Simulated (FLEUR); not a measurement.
## Fe3Ge: which magnetic order is lowest

Does Fe3Ge prefer parallel or opposed moments?

Calculated with FLEUR MaX-R8.1; PBE; all-electron FLAPW, Dirac cores, scalar-relativistic bands.

This is a report of a sequence of runs, with most program output left out.

**1. Set-up**

It takes space group Pm-3m (No. 221, cubic). The conventional cell has a = 3.661 Å, b = 3.661 Å, c = 3.661 Å, α = 90.00°, β = 90.00°, γ = 90.00°. Fe has 4 Ge at 2.59 Å and 8 Fe at 2.59 Å nearest. Nearest to Ge lie 12 Fe at 2.59 Å. Farther neighbours are not listed.

As a file:

```xyz
4
Lattice="3.6605 0.0000 0.0000 0.0000 3.6605 0.0000 0.0000 0.0000 3.6605" Properties=species:S:1:pos:R:3 pbc="T T T"
Fe    0.0000    1.8303    1.8303
Fe    1.8303    1.8303    0.0000
Fe    1.8303    0.0000    1.8303
Ge    0.0000    0.0000    0.0000
```

The cell comes from a database of computed structures and need not be the stable phase.

**2. Start 1: ferro +++**

The parallel start comes first: it shows whether parallel moments hold.

inpgen writes inp.xml from crystal.txt; cutoffs, mixing, functional, smearing and local orbitals are then set in the file. The k list default-1 (kpts.xml, not shown) is a Γ-centred 8×8×8 mesh; where the ranks do not divide the number of points, some are split in two of half the weight.

inp.xml reads:

```
<?xml version="1.0" encoding="UTF-8" standalone="no"?>
<fleurInput fleurInputVersion="0.39">
   <comment>
      Fe3Ge
   </comment>
   <calculationSetup>
      <cutoffs Kmax="3.6" Gmax="10.8" GmaxXC="10.8" numbands="0"/>
      <scfLoop itmax="90" minDistance="0.00002" maxIterBroyd="15" imix="Anderson" alpha="0.05" precondParam="0.0" spinf="2.0" sdNocoIR="T"/>
      <coreElectrons ctail="T" frcor="F" kcrel="0" coretail_lmax="0"/>
      <xcFunctional name="pbe" relativisticCorrections="F"/>
      <magnetism jspins="2"/>
      <soc l_soc="F" theta="0.0" phi="0.0" spav="F"/>
      <expertModes spex="0" secvar="F"/>
      <geometryOptimization l_f="F" forcealpha="1.0" forcemix="BFGS" epsdisp="0.00001" epsforce="0.00001"/>
      <ldaU l_linMix="F" mixParam="0.05" spinf="1.0"/>
   </calculationSetup>
   <cell>
      <bzIntegration valenceElectrons="62.0" mode="hist" fermiSmearingEnergy="0.00183747">
         <kPointListSelection listName="default-1"/>
         <xi:include xmlns:xi="http://www.w3.org/2001/XInclude" href="kpts.xml"> </xi:include>
      </bzIntegration>
      <xi:include xmlns:xi="http://www.w3.org/2001/XInclude" href="sym.xml"> </xi:include>
      <bulkLattice scale="1.0">
         <bravaisMatrix>
            <row-1>    6.9173434617558840     0.0000000000000000     0.0000000000000000</row-1>
            <row-2>    0.0000000000000000     6.9173434617558840     0.0000000000000000</row-2>
            <row-3>    0.0000000000000000     0.0000000000000000     6.9173434617558840</row-3>
         </bravaisMatrix>
      </bulkLattice>
   </cell>
   <atomSpecies>
      <species name="Iron (Fe) 2.800" element="Fe" atomicNumber="26">
         <mtSphere radius="2.38" gridPoints="787" logIncrement="0.016"/>
         <atomicCutoffs lmax="8" lnonsphr="6"/>
         <electronConfig flipSpins="F">
            <coreConfig>(1s1/2) (2s1/2) (2p1/2) (2p3/2)</coreConfig>
            <valenceConfig>(3s1/2) (3p1/2) (3p3/2) (4s1/2) (3d3/2) (3d5/2)</valenceConfig>
            <stateOccupation state="(3d3/2)" spinUp="1.4" spinDown="1.0"/>
            <stateOccupation state="(3d5/2)" spinUp="3.0" spinDown="0.6"/>
         </electronConfig>
         <energyParameters s="4" p="4" d="3" f="4"/>
         <lo type="SCLO" l="0" n="3" eDeriv="0"/>
         <lo type="SCLO" l="1" n="3" eDeriv="0"/>
      </species>
      <species name="Germanium (Ge)" element="Ge" atomicNumber="32">
         <mtSphere radius="2.38" gridPoints="787" logIncrement="0.016"/>
         <atomicCutoffs lmax="8" lnonsphr="6"/>
         <electronConfig flipSpins="F">
            <coreConfig>(1s1/2) (2s1/2) (2p1/2) (2p3/2) (3s1/2) (3p1/2) (3p3/2)</coreConfig>
            <valenceConfig>(4s1/2) (3d3/2) (3d5/2) (4p1/2) (4p3/2)</valenceConfig>
            <stateOccupation state="(4p1/2)" spinUp="0.333333" spinDown="0.333333"/>
            <stateOccupation state="(4p3/2)" spinUp="0.666667" spinDown="0.666667"/>
         </electronConfig>
         <energyParameters s="4" p="4" d="3" f="4"/>
      </species>
   </atomSpecies>
   <atomGroups>
      <atomGroup species="Iron (Fe) 2.800">
         <relPos label="                   1">.0000000000 1.000/2.000 1.000/2.000</relPos>
         <relPos label="                   2">1.000/2.000 1.000/2.000 .0000000000</relPos>
         <relPos label="                   3">1.000/2.000 .0000000000 1.000/2.000</relPos>
         <force calculate="T" relaxXYZ="TTT"/>
      </atomGroup>
      <atomGroup species="Germanium (Ge)">
         <relPos label="                   4">.0000000000 .0000000000 .0000000000</relPos>
         <force calculate="T" relaxXYZ="TTT"/>
      </atomGroup>
   </atomGroups>
   <output dos="F" band="F" slice="F">
      <bandDOS minEnergy="-.5*Htr" maxEnergy="0.5*Htr" sigma="0.015" storeEVData="T"/>
      <plotting iplot="0" polar="F">
         <plot TwoD="T" vec1="  1.0  0.0  0.0" vec2="  0.0  1.0  0.0" vec3="  0.0  0.0  1.0" zero="  0.0  0.0  0.0" file="plot"/>
      </plotting>
      <moessbauerParams electricFieldGradient="F" isomerShift="F" coreHyperfine="F" valenceHyperfine="F"/>
   </output>
</fleurInput>
```

crystal.txt reads:

```
Fe3Ge
&input film=F cartesian=F /
3.66050052000  0.00000000000  0.00000000000
0.00000000000  3.66050052000  0.00000000000
0.00000000000  0.00000000000  3.66050052000
1.8897261246
1.0 1.0 1.0

4
26 0.00000000000  0.50000000000  0.50000000000 : 2.800
26 0.50000000000  0.50000000000  0.00000000000 : 2.800
26 0.50000000000  0.00000000000  0.50000000000 : 2.800
32 0.00000000000  0.00000000000  0.00000000000

&kpt div1=8 div2=8 div3=8 gamma=T /
```

Run with:

```bash
OMP_NUM_THREADS=1 inpgen -f crystal.txt > inpgen.log  # inp.xml is then edited as shown
OMP_NUM_THREADS=1 mpirun -n 4 fleur_MPI > fleur.log
```

The job ended after 31 s (4 MPI ranks of Intel Xeon Platinum 8375C at 2.90GHz (Ice Lake), shared host; peak memory 0.25 GiB).

Spin moment in the muffin-tin sphere by atom:

| atom | spin moment in the muffin-tin sphere (μB) |
| --- | --- |
| Fe1 | 2.27 |
| Fe2 | 2.27 |
| Fe3 | 2.27 |
| Ge4 | -0.14 |

This step gave:

```
free energy                                                       : -161023.4247 eV
program's band gap on this mesh (in a metal only a level spacing) : 0.02024 eV
magnetization                                                     : 6.567 μB
final state                                                       : ferromagnetic, with opposed induced moments
```

After 23 cycles the largest moment stands at 2.27 μB.

**3. Run 2 (antiferro q=(0,1/2,1/2) +-+-+-)**

Reversing part of the moments tests the sign of the couplings between them.

This order needs a doubled cell of 8 atoms. The mesh is halved along the doubled vector, so that both cells sample the same points. The k list default-1 (kpts.xml, not shown) is a Γ-centred 8×4×8 mesh.

Changes to inp.xml since step 2:

```diff
@@ -17,3 +17,3 @@
    <cell>
-      <bzIntegration valenceElectrons="62.0" mode="hist" fermiSmearingEnergy="0.00183747">
+      <bzIntegration valenceElectrons="124.0" mode="hist" fermiSmearingEnergy="0.00183747">
          <kPointListSelection listName="default-1"/>
@@ -25,4 +25,4 @@
             <row-1>    6.9173434617558840     0.0000000000000000     0.0000000000000000</row-1>
-            <row-2>    0.0000000000000000     6.9173434617558840     0.0000000000000000</row-2>
-            <row-3>    0.0000000000000000     0.0000000000000000     6.9173434617558840</row-3>
+            <row-2>    0.0000000000000000    13.8346869235117680     0.0000000000000000</row-2>
+            <row-3>    0.0000000000000000     6.9173434617558840     6.9173434617558840</row-3>
          </bravaisMatrix>
@@ -39,2 +39,15 @@
             <stateOccupation state="(3d5/2)" spinUp="3.0" spinDown="0.6"/>
+         </electronConfig>
+         <energyParameters s="4" p="4" d="3" f="4"/>
+         <lo type="SCLO" l="0" n="3" eDeriv="0"/>
+         <lo type="SCLO" l="1" n="3" eDeriv="0"/>
+      </species>
+      <species name="Iron (Fe) -2.800" element="Fe" atomicNumber="26">
+         <mtSphere radius="2.38" gridPoints="787" logIncrement="0.016"/>
+         <atomicCutoffs lmax="8" lnonsphr="6"/>
+         <electronConfig flipSpins="F">
+            <coreConfig>(1s1/2) (2s1/2) (2p1/2) (2p3/2)</coreConfig>
+            <valenceConfig>(3s1/2) (3p1/2) (3p3/2) (4s1/2) (3d3/2) (3d5/2)</valenceConfig>
+            <stateOccupation state="(3d3/2)" spinUp="1.0" spinDown="1.4"/>
+            <stateOccupation state="(3d5/2)" spinUp="0.6" spinDown="3.0"/>
          </electronConfig>
@@ -58,5 +71,23 @@
       <atomGroup species="Iron (Fe) 2.800">
-         <relPos label="                   1">.0000000000 1.000/2.000 1.000/2.000</relPos>
-         <relPos label="                   2">1.000/2.000 1.000/2.000 .0000000000</relPos>
-         <relPos label="                   3">1.000/2.000 .0000000000 1.000/2.000</relPos>
+         <relPos label="                   1">.0000000000 .0000000000 1.000/2.000</relPos>
+         <force calculate="T" relaxXYZ="TTT"/>
+      </atomGroup>
+      <atomGroup species="Iron (Fe) -2.800">
+         <relPos label="                   2">.0000000000 1.000/2.000 1.000/2.000</relPos>
+         <force calculate="T" relaxXYZ="TTT"/>
+      </atomGroup>
+      <atomGroup species="Iron (Fe) 2.800">
+         <relPos label="                   3">1.000/2.000 1.000/4.000 .0000000000</relPos>
+         <force calculate="T" relaxXYZ="TTT"/>
+      </atomGroup>
+      <atomGroup species="Iron (Fe) -2.800">
+         <relPos label="                   4">1.000/2.000 -1.000/4.000 .0000000000</relPos>
+         <force calculate="T" relaxXYZ="TTT"/>
+      </atomGroup>
+      <atomGroup species="Iron (Fe) 2.800">
+         <relPos label="                   5">1.000/2.000 -1.000/4.000 1.000/2.000</relPos>
+         <force calculate="T" relaxXYZ="TTT"/>
+      </atomGroup>
+      <atomGroup species="Iron (Fe) -2.800">
+         <relPos label="                   6">1.000/2.000 1.000/4.000 1.000/2.000</relPos>
          <force calculate="T" relaxXYZ="TTT"/>
@@ -64,3 +95,7 @@
       <atomGroup species="Germanium (Ge)">
-         <relPos label="                   4">.0000000000 .0000000000 .0000000000</relPos>
+         <relPos label="                   7">.0000000000 .0000000000 .0000000000</relPos>
+         <force calculate="T" relaxXYZ="TTT"/>
+      </atomGroup>
+      <atomGroup species="Germanium (Ge)">
+         <relPos label="                   8">.0000000000 1.000/2.000 .0000000000</relPos>
          <force calculate="T" relaxXYZ="TTT"/>
```

crystal.txt reads:

```
Fe3Ge
&input film=F cartesian=F /
3.66050052000  0.00000000000  0.00000000000
0.00000000000  7.32100104000  0.00000000000
0.00000000000  3.66050052000  3.66050052000
1.8897261246
1.0 1.0 1.0

8
26 0.00000000000  0.00000000000  0.50000000000 : 2.800
26 0.00000000000  0.50000000000  0.50000000000 : -2.800
26 0.50000000000  0.25000000000  0.00000000000 : 2.800
26 0.50000000000  0.75000000000  0.00000000000 : -2.800
26 0.50000000000  0.75000000000  0.50000000000 : 2.800
26 0.50000000000  0.25000000000  0.50000000000 : -2.800
32 0.00000000000  0.00000000000  0.00000000000
32 0.00000000000  0.50000000000  0.00000000000

&kpt div1=8 div2=4 div3=8 gamma=T /
```

Elapsed: 6 min, on 4 MPI ranks; peak memory 0.88 GiB.

The run was cut off at its time limit.

After 24 cycles the density distance stands at 0.0059 me/bohr³, still falling.

**4. Order 3, typed as antiferro q=(0,0,1/2) +-+--+**

This order needs a doubled cell of 8 atoms. The mesh is halved along the doubled vector, so that both cells sample the same points. The k list default-1 (kpts.xml, not shown) is a Γ-centred 8×8×4 mesh.

Changes to inp.xml since step 3:

```diff
@@ -25,4 +25,4 @@
             <row-1>    6.9173434617558840     0.0000000000000000     0.0000000000000000</row-1>
-            <row-2>    0.0000000000000000    13.8346869235117680     0.0000000000000000</row-2>
-            <row-3>    0.0000000000000000     6.9173434617558840     6.9173434617558840</row-3>
+            <row-2>    0.0000000000000000     6.9173434617558840     0.0000000000000000</row-2>
+            <row-3>    0.0000000000000000     0.0000000000000000    13.8346869235117680</row-3>
          </bravaisMatrix>
@@ -71,3 +71,4 @@
       <atomGroup species="Iron (Fe) 2.800">
-         <relPos label="                   1">.0000000000 .0000000000 1.000/2.000</relPos>
+         <relPos label="                   1">.0000000000 1.000/2.000 1.000/4.000</relPos>
+         <relPos label="                   6">1.000/2.000 .0000000000 -1.000/4.000</relPos>
          <force calculate="T" relaxXYZ="TTT"/>
@@ -75,3 +76,4 @@
       <atomGroup species="Iron (Fe) -2.800">
-         <relPos label="                   2">.0000000000 1.000/2.000 1.000/2.000</relPos>
+         <relPos label="                   2">.0000000000 1.000/2.000 -1.000/4.000</relPos>
+         <relPos label="                   5">1.000/2.000 .0000000000 1.000/4.000</relPos>
          <force calculate="T" relaxXYZ="TTT"/>
@@ -79,3 +81,3 @@
       <atomGroup species="Iron (Fe) 2.800">
-         <relPos label="                   3">1.000/2.000 1.000/4.000 .0000000000</relPos>
+         <relPos label="                   3">1.000/2.000 1.000/2.000 .0000000000</relPos>
          <force calculate="T" relaxXYZ="TTT"/>
@@ -83,11 +85,3 @@
       <atomGroup species="Iron (Fe) -2.800">
-         <relPos label="                   4">1.000/2.000 -1.000/4.000 .0000000000</relPos>
-         <force calculate="T" relaxXYZ="TTT"/>
-      </atomGroup>
-      <atomGroup species="Iron (Fe) 2.800">
-         <relPos label="                   5">1.000/2.000 -1.000/4.000 1.000/2.000</relPos>
-         <force calculate="T" relaxXYZ="TTT"/>
-      </atomGroup>
-      <atomGroup species="Iron (Fe) -2.800">
-         <relPos label="                   6">1.000/2.000 1.000/4.000 1.000/2.000</relPos>
+         <relPos label="                   4">1.000/2.000 1.000/2.000 1.000/2.000</relPos>
          <force calculate="T" relaxXYZ="TTT"/>
@@ -99,3 +93,3 @@
       <atomGroup species="Germanium (Ge)">
-         <relPos label="                   8">.0000000000 1.000/2.000 .0000000000</relPos>
+         <relPos label="                   8">.0000000000 .0000000000 1.000/2.000</relPos>
          <force calculate="T" relaxXYZ="TTT"/>
```

crystal.txt reads:

```
Fe3Ge
&input film=F cartesian=F /
3.66050052000  0.00000000000  0.00000000000
0.00000000000  3.66050052000  0.00000000000
0.00000000000  0.00000000000  7.32100104000
1.8897261246
1.0 1.0 1.0

8
26 0.00000000000  0.50000000000  0.25000000000 : 2.800
26 0.00000000000  0.50000000000  0.75000000000 : -2.800
26 0.50000000000  0.50000000000  0.00000000000 : 2.800
26 0.50000000000  0.50000000000  0.50000000000 : -2.800
26 0.50000000000  0.00000000000  0.25000000000 : -2.800
26 0.50000000000  0.00000000000  0.75000000000 : 2.800
32 0.00000000000  0.00000000000  0.00000000000
32 0.00000000000  0.00000000000  0.50000000000

&kpt div1=8 div2=8 div3=4 gamma=T /
```

Run time: 4.2 min. Hardware: 4 MPI ranks; peak memory 0.51 GiB.

Spin moment in the muffin-tin sphere by atom:

| atom | spin moment in the muffin-tin sphere (μB) |
| --- | --- |
| Fe1 | 2.03 |
| Fe2 | -2.03 |
| Fe3 | 2.13 |
| Fe4 | -2.13 |
| Fe5 | -2.03 |
| Fe6 | 2.03 |
| Ge7 | -0.02 |
| Ge8 | 0.02 |

Numbers from this step:

- free energy: -322045.6266 eV
- program's band gap on this mesh (in a metal only a level spacing): 5.00e-9 eV
- magnetization: 0 μB
- final state: antiferromagnetic

It lies 204 meV a seeded atom over the first start, and its largest moment is 2.13 μB against 2.27 μB.

**5. Order 4, typed as antiferro q=(1/2,1/2,1/2) +-+-+-**

The cell is doubled to 8 atoms to hold this order. The mesh is halved along the doubled vector, so that both cells sample the same points. The k list default-1 (kpts.xml, not shown) is a Γ-centred 4×8×8 mesh.

Changes to inp.xml since step 4:

```diff
@@ -24,5 +24,5 @@
          <bravaisMatrix>
-            <row-1>    6.9173434617558840     0.0000000000000000     0.0000000000000000</row-1>
-            <row-2>    0.0000000000000000     6.9173434617558840     0.0000000000000000</row-2>
-            <row-3>    0.0000000000000000     0.0000000000000000    13.8346869235117680</row-3>
+            <row-1>   13.8346869235117680     0.0000000000000000     0.0000000000000000</row-1>
+            <row-2>    6.9173434617558840     6.9173434617558840     0.0000000000000000</row-2>
+            <row-3>    6.9173434617558840     0.0000000000000000     6.9173434617558840</row-3>
          </bravaisMatrix>
@@ -71,4 +71,3 @@
       <atomGroup species="Iron (Fe) 2.800">
-         <relPos label="                   1">.0000000000 1.000/2.000 1.000/4.000</relPos>
-         <relPos label="                   6">1.000/2.000 .0000000000 -1.000/4.000</relPos>
+         <relPos label="                   1">1.000/2.000 1.000/2.000 1.000/2.000</relPos>
          <force calculate="T" relaxXYZ="TTT"/>
@@ -76,4 +75,3 @@
       <atomGroup species="Iron (Fe) -2.800">
-         <relPos label="                   2">.0000000000 1.000/2.000 -1.000/4.000</relPos>
-         <relPos label="                   5">1.000/2.000 .0000000000 1.000/4.000</relPos>
+         <relPos label="                   2">.0000000000 1.000/2.000 1.000/2.000</relPos>
          <force calculate="T" relaxXYZ="TTT"/>
@@ -81,3 +79,4 @@
       <atomGroup species="Iron (Fe) 2.800">
-         <relPos label="                   3">1.000/2.000 1.000/2.000 .0000000000</relPos>
+         <relPos label="                   3">.0000000000 1.000/2.000 .0000000000</relPos>
+         <relPos label="                   5">.0000000000 .0000000000 1.000/2.000</relPos>
          <force calculate="T" relaxXYZ="TTT"/>
@@ -85,3 +84,4 @@
       <atomGroup species="Iron (Fe) -2.800">
-         <relPos label="                   4">1.000/2.000 1.000/2.000 1.000/2.000</relPos>
+         <relPos label="                   4">1.000/2.000 1.000/2.000 .0000000000</relPos>
+         <relPos label="                   6">1.000/2.000 .0000000000 1.000/2.000</relPos>
          <force calculate="T" relaxXYZ="TTT"/>
@@ -93,3 +93,3 @@
       <atomGroup species="Germanium (Ge)">
-         <relPos label="                   8">.0000000000 .0000000000 1.000/2.000</relPos>
+         <relPos label="                   8">1.000/2.000 .0000000000 .0000000000</relPos>
          <force calculate="T" relaxXYZ="TTT"/>
```

crystal.txt reads:

```
Fe3Ge
&input film=F cartesian=F /
7.32100104000  0.00000000000  0.00000000000
3.66050052000  3.66050052000  0.00000000000
3.66050052000  0.00000000000  3.66050052000
1.8897261246
1.0 1.0 1.0

8
26 0.50000000000  0.50000000000  0.50000000000 : 2.800
26 0.00000000000  0.50000000000  0.50000000000 : -2.800
26 0.00000000000  0.50000000000  0.00000000000 : 2.800
26 0.50000000000  0.50000000000  0.00000000000 : -2.800
26 0.00000000000  0.00000000000  0.50000000000 : 2.800
26 0.50000000000  0.00000000000  0.50000000000 : -2.800
32 0.00000000000  0.00000000000  0.00000000000
32 0.50000000000  0.00000000000  0.00000000000

&kpt div1=4 div2=8 div3=8 gamma=T /
```

It took 5 min on 4 MPI ranks; peak memory 0.61 GiB; 20 min of CPU time.

This step gave:

| Quantity | Value |
| --- | --- |
| free energy | -322045.9910 eV |
| program's band gap on this mesh (in a metal only a level spacing) | 0.002655 eV |
| magnetization | 0 μB |
| final state | antiferromagnetic |
| largest moment | 2.099 μB |

It lies 143 meV a seeded atom over the first start, and its largest moment is 2.10 μB against 2.27 μB.

[end of part 1 of 2]

[Logs and program files are shortened in this print: banners, set-up blocks, solver, clock and traceback lines can be left out without a mark of their own.]

[Logs are printed without paths, hosts, clocks, repeated set-up lines and the standing remarks that a program may print on its own settings, such as how far it seeks lower states.]

[Hosts, paths, dates, database ids (printed as entryN), source tags and the programs' standing remarks are cut or masked in the printed files.]

[Where a cell is said to come from a database of computed structures, the database is the Materials Project.]
